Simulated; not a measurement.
Entries from a set of simulations; values are calculated unless marked as measured.

```
ScHg3: unfolded bands
1.0
     6.36900    0.00000    0.00000
    -3.18450    5.51572    0.00000
     0.00000    0.00000    4.76200
Hg Sc
6 2
Direct
  0.66600 0.83300 0.75000
  0.83300 0.16700 0.25000
  0.16700 0.33400 0.75000
  0.33400 0.16700 0.25000
  0.16700 0.83300 0.75000
  0.83300 0.66600 0.25000
  0.66667 0.33333 0.75000
  0.33333 0.66667 0.25000
# method: DFT, LDA, plane-wave PAW, default files, scalar-relativistic
# program: unnamed code
# settings of one run: cutoff 420 eV, 6×6×8 k-mesh, Fermi-Dirac occupations, smearing width 0.05 eV, photon energies (21.2, 100, 1253.6, 1486.7, 9251.7) eV, gaussian fwhm 0.2 eV, lorentzian fwhm at zero 0.05 eV, lorentzian slope 0.03 eV per eV, sample temperature 300 K, light linear, analyser angle 54.7 deg from the beam (unpolarised) or the polarisation (linear), emission gaussian fwhm 0.2 eV, DOS k mesh 12×12×10, DOS method tetrahedron, spectral half width 0.05 eV, supercell matrix ([2, 0, 0], [0, 2, 0], [0, 0, 1]), primitive lattice ([3.1845, 0.0, 0.0], [-1.59225, 2.757858, 0.0], [0.0, 0.0, 4.762]) Å, paw
# cost: 2 runs, 44 s in all on 4 threads of Arm Neoverse V1, shared host (the runs of this entry)
# notes: Spin–orbit coupling is left out, which matters for the heavy atoms here.
# least gap of the main run, on its meshes and path: under 0.05 eV or none
# weight of the stored levels near the edges (6 eV each way at most) held by levels of under half a state: 62 %, in 10.0 levels a point
# strongest listed peak within 13 eV of the zero, at 1486.7 eV: 7.0 eV binding, mostly Hg 5d
# strongest listed peak within 13 eV of the zero, at 21.2 eV: 7.0 eV binding, mostly Hg 5d
# Hg 5d centre of the filled part: -7.29 eV (9.9 states an atom)
```

[Logs are printed without paths, hosts, clocks, repeated set-up lines and the standing remarks that a program may print on its own settings, such as how far it seeks lower states.]

[Hosts, paths, dates, database ids (printed as entryN), source tags and the programs' standing remarks are cut or masked in the printed files.]

[Maps of the electrostatic potential energy from the program leave out the sawtooth potential of an applied field or a dipole correction, so their vacuum need not be flat; work functions include it.]
